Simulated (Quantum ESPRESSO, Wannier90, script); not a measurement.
# MnHg: do exchange couplings predict the energies of magnetic orders?, part 2 of 2

Aim: exchange couplings of MnHg from a Wannier model, and a test of them on the energies of other orders.

Quantum ESPRESSO, Wannier90 and TB2J; PBE, plane waves, collinear spins.

So far. Step 2 (Collinear state): The run ends ferromagnetic, in the typed pattern.

**8. Order with parallel moments +**

Level of this step: PBE plane-wave DFT, collinear spins, PseudoDojo norm-conserving scalar-relativistic potentials (Quantum ESPRESSO).

Each order is converged on its own, with no rigid moments, to test what the couplings predict.

order.in

```
&control
  calculation = 'scf', prefix = 'w', outdir = './tmp', pseudo_dir = './pseudo'
/
&system
  ibrav = 0, nat = 2, ntyp = 2
  ecutwfc = 82
  occupations = 'smearing', smearing = 'fd', degauss = 0.003675
  nspin = 2
  starting_magnetization(1) = 0.350
/
&electrons
  conv_thr = 1e-07, mixing_beta = 0.25, mixing_mode = 'local-TF', electron_maxstep = 100
/
CELL_PARAMETERS angstrom
 3.28800000 0.00000000 0.00000000
 0.00000000 3.28800000 0.00000000
 0.00000000 0.00000000 3.31300000
ATOMIC_SPECIES
 Mn 1.0 Mn.upf
 Hg 1.0 Hg.upf
ATOMIC_POSITIONS crystal
 Mn 0.50000000 0.50000000 0.50000000
 Hg 0.00000000 0.00000000 0.00000000
K_POINTS automatic
 9 9 9 0 0 0
```

Command:

```sh
OMP_NUM_THREADS=1 mpirun -n 4 pw.x -nk 4 -in order.in > order.out
```

Log:

```text
[excerpt: banner, timings and solver notes left out]
[banner, memory and clock lines left out]
     bravais-lattice index     =            0
     lattice parameter (alat)  =       6.2134  a.u.
     unit-cell volume          =     241.7028 (a.u.)^3
     number of atoms/cell      =            2
     number of atomic types    =            2
     number of electrons       =        35.00
[...]
xc contribution           =     -91.94423986 Ry
     ewald contribution        =    -361.92371191 Ry
     total magnetization       =     3.88 Bohr mag/cell
     absolute magnetization    =     4.16 Bohr mag/cell
     convergence has been achieved in  10 iterations
     XML data file, charge density, pseudopotentials, collected wavefunctions
                                        0.00s GPU  (    1183 calls)
                                        0.00s GPU  (    1183 calls)
[key lines of the parts left out:]
!    total energy              =    -551.03289241 Ry
the Fermi energy is    16.6604 ev
```

Wall time 33 s (4 MPI ranks of Arm Neoverse V1, shared host); 2.2 min of CPU time.

The typed signs were kept, and the largest moment is 3.87 μB.

**9. Order antiferro q=(1/2,1/2,0) +−**

The next order is run with the same settings on a mesh of roughly like spacing.

order.in

```
&control
  calculation = 'scf', prefix = 'w', outdir = './tmp', pseudo_dir = './pseudo'
/
&system
  ibrav = 0, nat = 4, ntyp = 3
  ecutwfc = 82
  occupations = 'smearing', smearing = 'fd', degauss = 0.003675
  nspin = 2
  starting_magnetization(1) = 0.350
  starting_magnetization(2) = -0.350
/
&electrons
  conv_thr = 1e-07, mixing_beta = 0.25, mixing_mode = 'local-TF', electron_maxstep = 100
/
CELL_PARAMETERS angstrom
 6.57600000 0.00000000 0.00000000
 3.28800000 3.28800000 0.00000000
 0.00000000 0.00000000 3.31300000
ATOMIC_SPECIES
 Mn1 1.0 Mn.upf
 Mn2 1.0 Mn.upf
 Hg 1.0 Hg.upf
ATOMIC_POSITIONS crystal
 Mn1 0.00000000 0.50000000 0.50000000
 Mn2 0.50000000 0.50000000 0.50000000
 Hg 0.00000000 0.00000000 0.00000000
 Hg 0.50000000 0.00000000 0.00000000
K_POINTS automatic
 9 9 9 0 0 0
```

Log:

```text
[excerpt: banner, timings and solver notes left out]
[banner, memory and clock lines left out]
     bravais-lattice index     =            0
     lattice parameter (alat)  =      12.4268  a.u.
     unit-cell volume          =     483.4056 (a.u.)^3
     number of atoms/cell      =            4
     number of atomic types    =            3
     number of electrons       =        70.00
[...]
xc contribution           =    -183.90373784 Ry
     ewald contribution        =    -723.84742382 Ry
     total magnetization       =     0.00 Bohr mag/cell
     absolute magnetization    =     8.25 Bohr mag/cell
     convergence has been achieved in   9 iterations
     XML data file, charge density, pseudopotentials, collected wavefunctions
                                        0.00s GPU  (    1156 calls)
                                        0.00s GPU  (    1156 calls)
[key lines of the parts left out:]
!    total energy              =   -1102.05788671 Ry
the Fermi energy is    16.5504 ev
```

It took 3 min on 4 MPI ranks; 12 min of CPU time.

The typed signs were kept, and the largest moment is 3.92 μB.

**10. Order antiferro q=(1/2,1/2,1/2) +−**

The next order is run with the same settings on a mesh of roughly like spacing.

This run holds the same structure in another cell (c 3.313 → 4.668 Å, α 90.0 → 60.1°, β 90.0 → 45.2°).

Changes to order.in since step 9:

```diff
@@ -17,3 +17,3 @@
  3.28800000 3.28800000 0.00000000
- 0.00000000 0.00000000 3.31300000
+ 3.28800000 0.00000000 3.31300000
 ATOMIC_SPECIES
@@ -23,4 +23,4 @@
 ATOMIC_POSITIONS crystal
- Mn1 0.00000000 0.50000000 0.50000000
- Mn2 0.50000000 0.50000000 0.50000000
+ Mn1 0.75000000 0.50000000 0.50000000
+ Mn2 0.25000000 0.50000000 0.50000000
  Hg 0.00000000 0.00000000 0.00000000
```

Log:

```text
[excerpt: banner, timings and solver notes left out]
[banner, memory and clock lines left out]
     bravais-lattice index     =            0
     lattice parameter (alat)  =      12.4268  a.u.
     unit-cell volume          =     483.4056 (a.u.)^3
     number of atoms/cell      =            4
     number of atomic types    =            3
     number of electrons       =        70.00
[...]
xc contribution           =    -183.86149058 Ry
     ewald contribution        =    -723.84742382 Ry
     total magnetization       =     0.00 Bohr mag/cell
     absolute magnetization    =     8.39 Bohr mag/cell
     convergence has been achieved in   9 iterations
     XML data file, charge density, pseudopotentials, collected wavefunctions
                                        0.00s GPU  (    1145 calls)
                                        0.00s GPU  (    1145 calls)
[key lines of the parts left out:]
!    total energy              =   -1102.08035685 Ry
the Fermi energy is    16.6271 ev
```

The job ended after 4 min (4 MPI ranks; 16 min of CPU time).

The typed signs were kept, and the largest moment is 3.92 μB.

**11. Prediction against energy**

With E = −Σ J e·e over ordered pairs, the couplings give each order's energy by summing J times the product of the signs. Wavevectors q are fractions of the reciprocal vectors of the primitive cell. Both columns are counted from the first order, in meV a magnetic atom.

```csv
order,largest moment (μB),self-consistent,from the couplings
ferro +,3.87,0.0,0.0
"antiferro q=(1/2,1/2,0) +−",3.92,53.7,23.9
"antiferro q=(1/2,1/2,1/2) +−",3.92,-99.1,-170.6
```

**12. Results**

| Quantity | Value |
| --- | --- |
| energy of antiferro q=(1/2,1/2,0) +− above the first order | 53.7 meV self-consistent, 23.9 meV from the couplings |
| energy of antiferro q=(1/2,1/2,1/2) +− above the first order | -99.1 meV self-consistent, -170.6 meV from the couplings |

In words: For antiferro q=(1/2,1/2,0) +− the couplings predict 23.9 meV and the self-consistent runs give 53.7 meV, a ratio of 0.44. For antiferro q=(1/2,1/2,1/2) +− the couplings predict -170.6 meV and the self-consistent runs give -99.1 meV, a ratio of 1.72. Of the orders run, antiferro q=(1/2,1/2,1/2) +− lies lowest. The couplings were taken on one mesh alone. The couplings reach to 7.4 Å, describe small rotations about one state, and rest on the on-site splitting alone; TB2J also has known faults with misplaced Wannier centres. Other orders than these were not tried.

[Logs and program files are shortened in this print: banners, set-up blocks, solver, clock and traceback lines can be left out without a mark of their own.]

[Logs are printed without paths, hosts, clocks, repeated set-up lines and the standing remarks that a program may print on its own settings, such as how far it seeks lower states.]

[Hosts, paths, dates, database ids (printed as entryN), source tags and the programs' standing remarks are cut or masked in the printed files.]

[Where a cell is said to come from a database of computed structures, the database is the Materials Project.]

[Lattice constants of own cells that a recipe calls measured were typed without a cited source.]

[This study's Quantum ESPRESSO runs used version 7.5.]
